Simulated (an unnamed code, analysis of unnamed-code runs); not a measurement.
# The vacancy V_C (C site 1) in SiC (P6_3mc) at charge 0

How does the lattice of SiC (P6_3mc) respond to V_C (C site 1) at charge 0, and which states lie at the filling edge? The model is a cell of 256 host atoms with 1 C taken out.

Calculated with the unnamed code; plane-wave PAW DFT, PBE; relaxation and single points of a defect supercell.

## (1) Starting point

The cell holds 255 atoms: 128 Si and 127 C. Cell: a = 12.377 Å, b = 12.377 Å, c = 20.258 Å, α = 90.0°, β = 90.0°, γ = 120.0°. It derives from SiC (space group P6_3mc). Nearest the centre at fractional (0.667, 0.583, 0.469): Si227 at 1.89 Å, Si243 at 1.89 Å, Si164 at 1.89 Å, Si163 at 1.90 Å, C236 at 3.09 Å, C252 at 3.09 Å, C172 at 3.09 Å, C231 at 3.09 Å.

The host's dielectric constants go in as inputs: (7.02, 7.02, 7.32) for the electrons alone, (10.34, 10.34, 11.03) with the ions, computed on the host (DFPT, PBE).

The cell's shortest repeat is 12.4 Å.

The total moment is held at 2 μB.

## (2) Relaxing the atoms, PBE

Each atom starts 0.05 Å or so off its site in a random direction: a symmetric start keeps its symmetry, and would miss off-centre moves and Jahn–Teller distortions. Forces are taken at the zone centre alone. The moment is locked at 2 μB to get this spin state; other moments, where tried, are runs of their own.

q0_M2.relax_smeared/input.yaml reads:

```yaml
crystal:
  lattice:
    - [12.3765506, 1.2e-07, 0.0]
    - [-6.1882754, 10.71840718, 0.0]
    - [0.0, 0.0, 20.25839742]
  atoms:
    - { symbol: Si, position: [0.0, 0.0, 0.24992429] }
    - { symbol: Si, position: [0.08333333, 0.16666667, 0.1249519] }
[... 1 atom line left out ...]
    - { symbol: Si, position: [0.0, 0.0, 0.49992429] }
[... 31 atom lines left out ...]
    - { symbol: Si, position: [0.0, 0.5, 0.49992429] }
[... 15 atom lines left out ...]
    - { symbol: Si, position: [0.0, 0.75, 0.49992429] }
[... 1 atom line left out ...]
    - { symbol: C, position: [0.0, 0.75, 0.34365169] }
[... 6 atom lines left out ...]
    - { symbol: C, position: [0.0, 0.75, 0.59365169] }
[... 21 atom lines left out ...]
    - { symbol: Si, position: [0.41666667, 0.33333333, 0.3749519] }
    - { symbol: Si, position: [0.25, 0.25, 0.49992429] }
[... 3 atom lines left out ...]
    - { symbol: C, position: [0.41666667, 0.33333333, 0.46897211] }
[... 1 atom line left out ...]
    - { symbol: Si, position: [0.33333333, 0.41666667, 0.6249519] }
[... 8 atom lines left out ...]
    - { symbol: Si, position: [0.41666667, 0.58333333, 0.3749519] }
    - { symbol: Si, position: [0.25, 0.5, 0.49992429] }
[... 3 atom lines left out ...]
    - { symbol: C, position: [0.41666667, 0.58333333, 0.46897211] }
[... 42 atom lines left out ...]
    - { symbol: Si, position: [0.66666667, 0.33333333, 0.3749519] }
    - { symbol: Si, position: [0.5, 0.25, 0.49992429] }
[... 1 atom line left out ...]
    - { symbol: C, position: [0.5, 0.25, 0.34365169] }
[... 1 atom line left out ...]
    - { symbol: C, position: [0.66666667, 0.33333333, 0.46897211] }
[... 1 atom line left out ...]
    - { symbol: Si, position: [0.58333333, 0.41666667, 0.6249519] }
[... 2 atom lines left out ...]
    - { symbol: C, position: [0.5, 0.25, 0.59365169] }
[... 5 atom lines left out ...]
    - { symbol: Si, position: [0.66666667, 0.58333333, 0.3749519] }
    - { symbol: Si, position: [0.5, 0.5, 0.49992429] }
[... 1 atom line left out ...]
    - { symbol: C, position: [0.5, 0.5, 0.34365169] }
[... 2 atom lines left out ...]
    - { symbol: Si, position: [0.58333333, 0.66666667, 0.6249519] }
[... 2 atom lines left out ...]
    - { symbol: C, position: [0.5, 0.5, 0.59365169] }
[... 5 atom lines left out ...]
    - { symbol: Si, position: [0.66666667, 0.83333333, 0.3749519] }
    - { symbol: Si, position: [0.5, 0.75, 0.49992429] }
[... 1 atom line left out ...]
    - { symbol: C, position: [0.5, 0.75, 0.34365169] }
[... 1 atom line left out ...]
    - { symbol: C, position: [0.66666667, 0.83333333, 0.46897211] }
[... 4 atom lines left out ...]
    - { symbol: C, position: [0.5, 0.75, 0.59365169] }
[... 6 atom lines left out ...]
    - { symbol: Si, position: [0.75, 0.0, 0.49992429] }
[... 15 atom lines left out ...]
    - { symbol: Si, position: [0.75, 0.25, 0.49992429] }
[... 5 atom lines left out ...]
    - { symbol: Si, position: [0.83333333, 0.41666667, 0.6249519] }
[... 6 atom lines left out ...]
    - { symbol: Si, position: [0.75, 0.5, 0.24992429] }
[... 1 atom line left out ...]
    - { symbol: Si, position: [0.91666667, 0.58333333, 0.3749519] }
    - { symbol: Si, position: [0.75, 0.5, 0.49992429] }
[... 1 atom line left out ...]
    - { symbol: C, position: [0.75, 0.5, 0.34365169] }
[... 1 atom line left out ...]
    - { symbol: C, position: [0.91666667, 0.58333333, 0.46897211] }
[... 1 atom line left out ...]
    - { symbol: Si, position: [0.83333333, 0.66666667, 0.6249519] }
[... 2 atom lines left out ...]
    - { symbol: C, position: [0.75, 0.5, 0.59365169] }
[... 3 atom lines left out ...]
    - { symbol: Si, position: [0.75, 0.75, 0.24992429] }
[... 1 atom line left out ...]
    - { symbol: Si, position: [0.91666667, 0.83333333, 0.3749519] }
    - { symbol: Si, position: [0.75, 0.75, 0.49992429] }
[... 1 atom line left out ...]
    - { symbol: C, position: [0.75, 0.75, 0.34365169] }
[... 1 atom line left out ...]
    - { symbol: C, position: [0.91666667, 0.83333333, 0.46897211] }
[... 1 atom line left out ...]
    - { symbol: Si, position: [0.83333333, 0.91666667, 0.6249519] }
[... 2 atom lines left out ...]
    - { symbol: C, position: [0.75, 0.75, 0.59365169] }
[... 2 atom lines left out ...]
    - { symbol: C, position: [0.91666667, 0.83333333, 0.96897211] }
  host:
    repeats: [4, 4, 2]
    atoms:
      - { symbol: Si, position: [0.0, 0.0, 0.49984858] }
      - { symbol: Si, position: [0.33333333, 0.66666667, 0.24990381] }
      # ... 6 more atoms of the perfect host
basis:
  ecutwfc: 420
  xc_grid: 2
hamiltonian:
  xc: pbe
kpoints:
  mp_grid: { grid: [1, 1, 1] }
magnetization:
  spin_polarized: true
  initial_magnetization: 2
  spin_locking: { lock_magnetization: hard }
scf:
  occupations: { method: fermi_dirac, width: 0.01 }
  max_iter: 100
output:
  forces: true
  charged_corrections:
    epsilon: [7.02, 7.02, 7.32]
    static_epsilon: [10.34, 10.34, 11.03]
    defect_position: [0.666667, 0.583333, 0.468972]
relax:
  f_tol: 0.01
  max_steps: 80
  random_displacement: { amplitude: 0.05, seed: 8812 }
checkpoint:
  write: "../q0_M2.relax_smeared.run"
  compress: false
  write_wavefunctions: true
  write_every: 100000
```

The run is started by

```console
$ dft run input.yaml --threads 12 --pin off --max-ram 56524MiB --backend cuda --events-out ev --progress --plain --runs-dir out
```

Numbers of over 12 decimals in the logs are rounded to 6 here.

What it wrote:

```text
[... repeated set-up lines and file paths are left out, and long positions are rounded to six places ...]
Engine: dft, aarch64-unknown-linux-gnu
[...]
Pseudopotential: Si, paw, valence charge 4, recommended cutoff 420 eV (normal), Si.paw
Pseudopotential: C, paw, valence charge 4, recommended cutoff 420 eV (normal), C.paw
Functional definition: PBE
[...]
Crystal: 255 atoms, lattice volume = 2687.416 Å³
Basis set: ecut = 420 eV, 52633 PW (Γ), exchange–correlation on 180×180×288 points (8 copies of the dense FFT grid, shifted against one another)
Bands: 766, of which v1, the nominal top of the filled ones, is band 510 counted from 1 (509 counted from 0)
[...]
k-points: 1
[...]
Functional: x = pbe(κ = 0.804, μ = 0.219515), c = pbe(β = 0.066725)
[...]
SCF 1 converged in 11 iterations: F = -113285.314396 eV  dr2 = 1.44e-7
[...]
relax step   1: F+E_penalty+E_count = -113285.31439624 eV  Δ(F+E_penalty+E_count) = +0.000e0 eV  max|allowed force component| = 2.447e0 eV/Å  Δτ_max = 0.0000 Å  (11 SCF iters, dr2 threshold 2.50e-6 eV [...]
[... the SCF cycles and remarks between the steps are left out from here to the last step ...]
relax step   8: F+E_penalty+E_count = -113293.12334007 eV  Δ(F+E_penalty+E_count) = -2.094e-4 eV  max|allowed force component| = 8.412e-3 eV/Å  Δτ_max = 0.0030 Å  (6 SCF iters, accepted)
relax step  11: F+E_penalty+E_count = -113293.12345303 eV  Δ(F+E_penalty+E_count) = -2.966e-5 eV  max|allowed force component| = 6.011e-3 eV/Å  Δτ_max = 0.0031 Å  (6 SCF iters, accepted)
[...]
relax step  17: F+E_penalty+E_count = -113293.12459737 eV  Δ(F+E_penalty+E_count) = -2.061e-4 eV  max|allowed force component| = 1.265e-2 eV/Å  Δτ_max = 0.0069 Å  (6 SCF iters, accepted)
[...]
SCF 19 converged in 6 iterations: F = -113293.124702 eV  dr2 = 5.41e-9
[...]
```

It took 37 s on 1 × NVIDIA GB200 with 12 threads of Arm Neoverse V2, shared host; peak memory 3.5 GiB; 2.1 min of CPU time.

Relaxation path:

```tsv
step	energy less that of the first step (eV)	largest force component (eV/Å)
1	0.0000	2.4474
5	-7.7039	0.6615
9	-7.8090	0.0050
13	-7.8093	0.0268
17	-7.8102	0.0127
19	-7.8103	0.0060
```

Relaxation step 5 was tried and not accepted.

The atoms that moved most (Å, from the sites as typed, ahead of the random displacement, the mean shift of all atoms taken out):

```tsv
atom	dx	dy	dz	length
Si243	0.100	-0.108	0.024	0.149
Si227	-0.036	0.140	0.025	0.147
C152	-0.043	0.085	-0.001	0.095
C183	0.051	-0.080	-0.001	0.095
Si163	0.011	0.006	-0.070	0.071
Si164	-0.037	-0.017	0.044	0.060
C172	-0.022	-0.012	0.041	0.048
Si195	0.021	-0.028	0.002	0.035
```

The largest force component ends at 0.0060 eV/Å, within the tolerance of 0.01 eV/Å. The energy fell by 7.81 eV, counted from the randomly displaced start.

The atoms nearest to the centre after the run:

```tsv
atom	distance (Å)
Si243	1.805
Si227	1.806
Si164	1.946
Si163	1.976
C152	2.996
C183	3.003
C236	3.099
C252	3.101
C88	3.105
C247	3.107
C231	3.107
C104	3.114
C166	3.117
C229	3.132
C245	3.136
C172	3.141
```

## (3) Single point on the relaxed structure

Defect states can disperse in a cell of this size, so the energy is taken again at a 2×2×2 shifted mesh, on the relaxed structure. This run also reports how far each state near the gap is spread, and the spin density at the nuclei.

The sampling is now a 2×2×2 shifted mesh.

q0_M2.point/input.yaml reads:

```yaml
crystal:
  checkpoint: "../q0_M2.relax_smeared.run"
  host: checkpoint
basis:
  ecutwfc: 420
  xc_grid: 2
hamiltonian:
  xc: pbe
kpoints:
  mp_grid: { grid: [2, 2, 2], shift: [0.5, 0.5, 0.5] }
magnetization:
  spin_polarized: true
  initial_magnetization: 2
  spin_locking: { lock_magnetization: hard }
scf:
  occupations: { method: fermi_dirac, width: 0.01 }
  max_iter: 100
output:
  forces: true
  eigenvalues: true
  charged_corrections:
    epsilon: [7.02, 7.02, 7.32]
    static_epsilon: [10.34, 10.34, 11.03]
    defect_position: [0.666667, 0.583333, 0.468972]
  eigenstates: { localisation: true }
  populations: true
  efg: {}
  band_densities: [{ bands: [v1, v1] }, { bands: [c1, c1] }]
  write_density: true
  write_potential: true
  volumetric_format: npy
  elf: true
checkpoint:
  read: "../q0_M2.relax_smeared.run"
  write: "../q0_M2.point.run"
  compress: false
  write_wavefunctions: false
  write_every: 100000
```

What it wrote:

```text
crystal.checkpoint: the structure is that of <dir>, a `relax` run, at its step 19: its result, under pbe at a charge of 0 e; 255 atoms read, 0 with a starting moment; crystal.structure_sha256 for this [...]
[...]
Crystal: 255 atoms, lattice volume = 2687.416 Å³
Basis set: ecut = 420 eV, 52633 PW (Γ), exchange–correlation on 180×180×288 points (8 copies of the dense FFT grid, shifted against one another)
Bands: 766, of which v1, the nominal top of the filled ones, is band 510 counted from 1 (509 counted from 0)
[...]
spin=Collinear: Resta preconditioning applied to the charge; magnetization (m = ρ↑ − ρ↓) channel mixes plain (no charge-response kernel on spin).
SCF iter   2: F=—  HF=-113301.061070 eV  |F-HF|=—  |Δ(HF+E_count)|=   2.92e-2  Δρ=7.64e-4 (↑7.64e-4 ↓7.52e-4)  dr2=5.61e-2  dr2_m=4.74e-4  M=2.000 μB ∫|m|=2.117 μB  β_m=0.50  ethr=1.52e-5  ⟨swp⟩=2.8   [...]
[...]
SCF iter   4: F=—  HF=-113301.048808 eV  |F-HF|=—  |Δ(HF+E_count)|=   7.77e-4  Δρ=4.34e-5 (↑4.34e-5 ↓4.13e-5)  dr2=1.72e-4  dr2_m=1.08e-6  M=2.000 μB ∫|m|=2.113 μB  β_m=0.84  ethr=3.34e-7  ⟨swp⟩=2.1   [...]
SCF iter   5: F=—  HF=-113301.051619 eV  |F-HF|=—  |Δ(HF+E_count)|=   2.81e-3  Δρ=8.50e-6 (↑7.89e-6 ↓8.50e-6)  dr2=7.28e-6  dr2_m=6.62e-8  M=2.000 μB ∫|m|=2.112 μB  β_m=0.87  ethr=1.69e-8  ⟨swp⟩=2.0   [...]
[...]
SCF 1 converged in 7 iterations: F = -113301.051092 eV  dr2 = 2.95e-8
[...]
SCF converged after 7 iterations
[...]
spilling = 0.009731 (of n_electrons = 1020.000000)
--- Band densities, each state counted as filled ---
[...]
```

Wall time 54 s (1 × NVIDIA GB200 with 12 threads); peak memory 9.8 GiB.

Under PBE at a 2×2×2 shifted mesh the largest force component on this structure is 0.16 eV/Å, so it isn't at rest in these settings.

States next to the filling edge at the first k-point, on the run's own zero (eigenstates.tsv). The participation number counts the atoms that a state is spread over, of 255; bands count from 0.

```tsv
spin	band	energy (eV)	occupation	participation	largest share on	share
down	503	8.916	1.00	170.8	C135	0.01
down	504	8.936	1.00	159.1	C175	0.02
down	505	8.971	1.00	160.7	C198	0.01
down	506	9.000	1.00	172.7	C8	0.01
down	507	9.091	1.00	183.3	C16	0.01
down	508	9.121	1.00	179.3	C16	0.01
down	509	11.260	0.00	14.4	Si163	0.19
down	510	11.402	0.00	12.3	Si164	0.23
down	511	11.641	0.00	11.8	Si227	0.20
down	512	12.117	0.00	234.3	Si11	0.01
down	513	12.139	0.00	232.6	Si163	0.01
up	505	8.967	1.00	160.1	C198	0.01
up	506	8.993	1.00	167.0	C8	0.01
up	507	9.085	1.00	180.3	C16	0.01
up	508	9.116	1.00	174.3	C16	0.01
up	509	10.622	1.00	14.1	Si163	0.16
up	510	10.764	1.00	10.7	Si164	0.23
up	511	11.457	0.00	11.4	Si227	0.19
up	512	12.101	0.00	240.6	Si163	0.01
up	513	12.116	0.00	238.3	Si227	0.01
up	514	12.255	0.00	248.2	Si163	0.01
up	515	12.286	0.00	224.7	Si43	0.01
```

Under PBE at the first k-point of a 2×2×2 shifted mesh, the highest filled state is spin up, spread over 11 of 255 atoms, and the lowest empty one, 0.50 eV above it, is spin down, spread over 14 of 255 atoms.

The largest moments in the atoms' spheres: Si164 0.10, Si163 0.10, Si227 0.03, Si243 0.03, C172 0.03, C231 0.03 μB.

Contact couplings A = (2/3) μ0 ge μB gN μN ρs / (2S h), for each element's most abundant magnetic isotope:

```tsv
atom	isotope	distance from the centre (Å)	contact spin density (e/Å³)	A (MHz)
Si164	29Si	1.95	2.99	-196.6
Si163	29Si	1.98	2.59	-170.7
Si227	29Si	1.81	0.858	-56.5
Si243	29Si	1.80	0.731	-48.1
C231	13C	3.11	0.203	16.9
C247	13C	3.11	0.200	16.6
Si100	29Si	4.78	0.232	-15.3
C172	13C	3.14	0.183	15.3
Si84	29Si	4.78	0.220	-14.5
Si90	29Si	4.79	0.219	-14.4
```

## (4) Summary of results

* charge: 0
* total moment: 2.00 μB, locked in the input
* energy over the lowest state of this charge, uncorrected: 0.28 eV
* energy gained in the first finished relaxation of this state as set up: 7.81 eV, from the randomly displaced start
* largest displacement from the ideal sites: 0.15 Å
* atoms nearest to the centre: Si 1.80, Si 1.81, Si 1.95, Si 1.98, C 3.00, C 3.00 Å
* highest filled state at the first k-point: spin up, spread over 11 of 255 atoms
* lowest empty state at the first k-point: 0.50 eV above it, spin down, spread over 14 of 255 atoms

At charge 0 the cell relaxes by 7.81 eV from its start (a figure that depends in part on that start) in its first finished relaxation; after the last one (PBE) atoms stand up to 0.15 Å from the ideal sites; at the first k-point the highest filled state is spread over 11 of 255 atoms and the lowest empty one lies 0.50 eV above it. place-levels (PBE) holds charge 0 at 0 μB (lowest) and 2 μB (0.28 eV over the lowest), and puts (0/−1) at 2.08 eV above the valence top, with a gap of 2.23 eV. Another run of this charge, with another spin or start, lies 0.28 eV lower under PBE at a 2×2×2 shifted mesh, so this is not the ground state. The energy fell by 7.810 eV from the randomly displaced start; against the sites as typed, Si243 ends farthest off, by 0.15 Å, once the mean shift is taken out. What this leaves open: PBE makes the gap too small and tends to spread out bound carriers; force components of up to 0.16 eV/Å remain in a run at the final settings.

[Logs are printed without paths, hosts, clocks, repeated set-up lines and the standing remarks that a program may print on its own settings, such as how far it seeks lower states.]

[Hosts, paths, dates, database ids (printed as entryN), source tags and the programs' standing remarks are cut or masked in the printed files.]

[A defect's name tells the site on which it was built; relaxed atoms can leave that site.]

[For some hosts the program warned that the k-mesh of the response run may be too coarse for force constants and the static dielectric constant; such warnings are not shown here.]
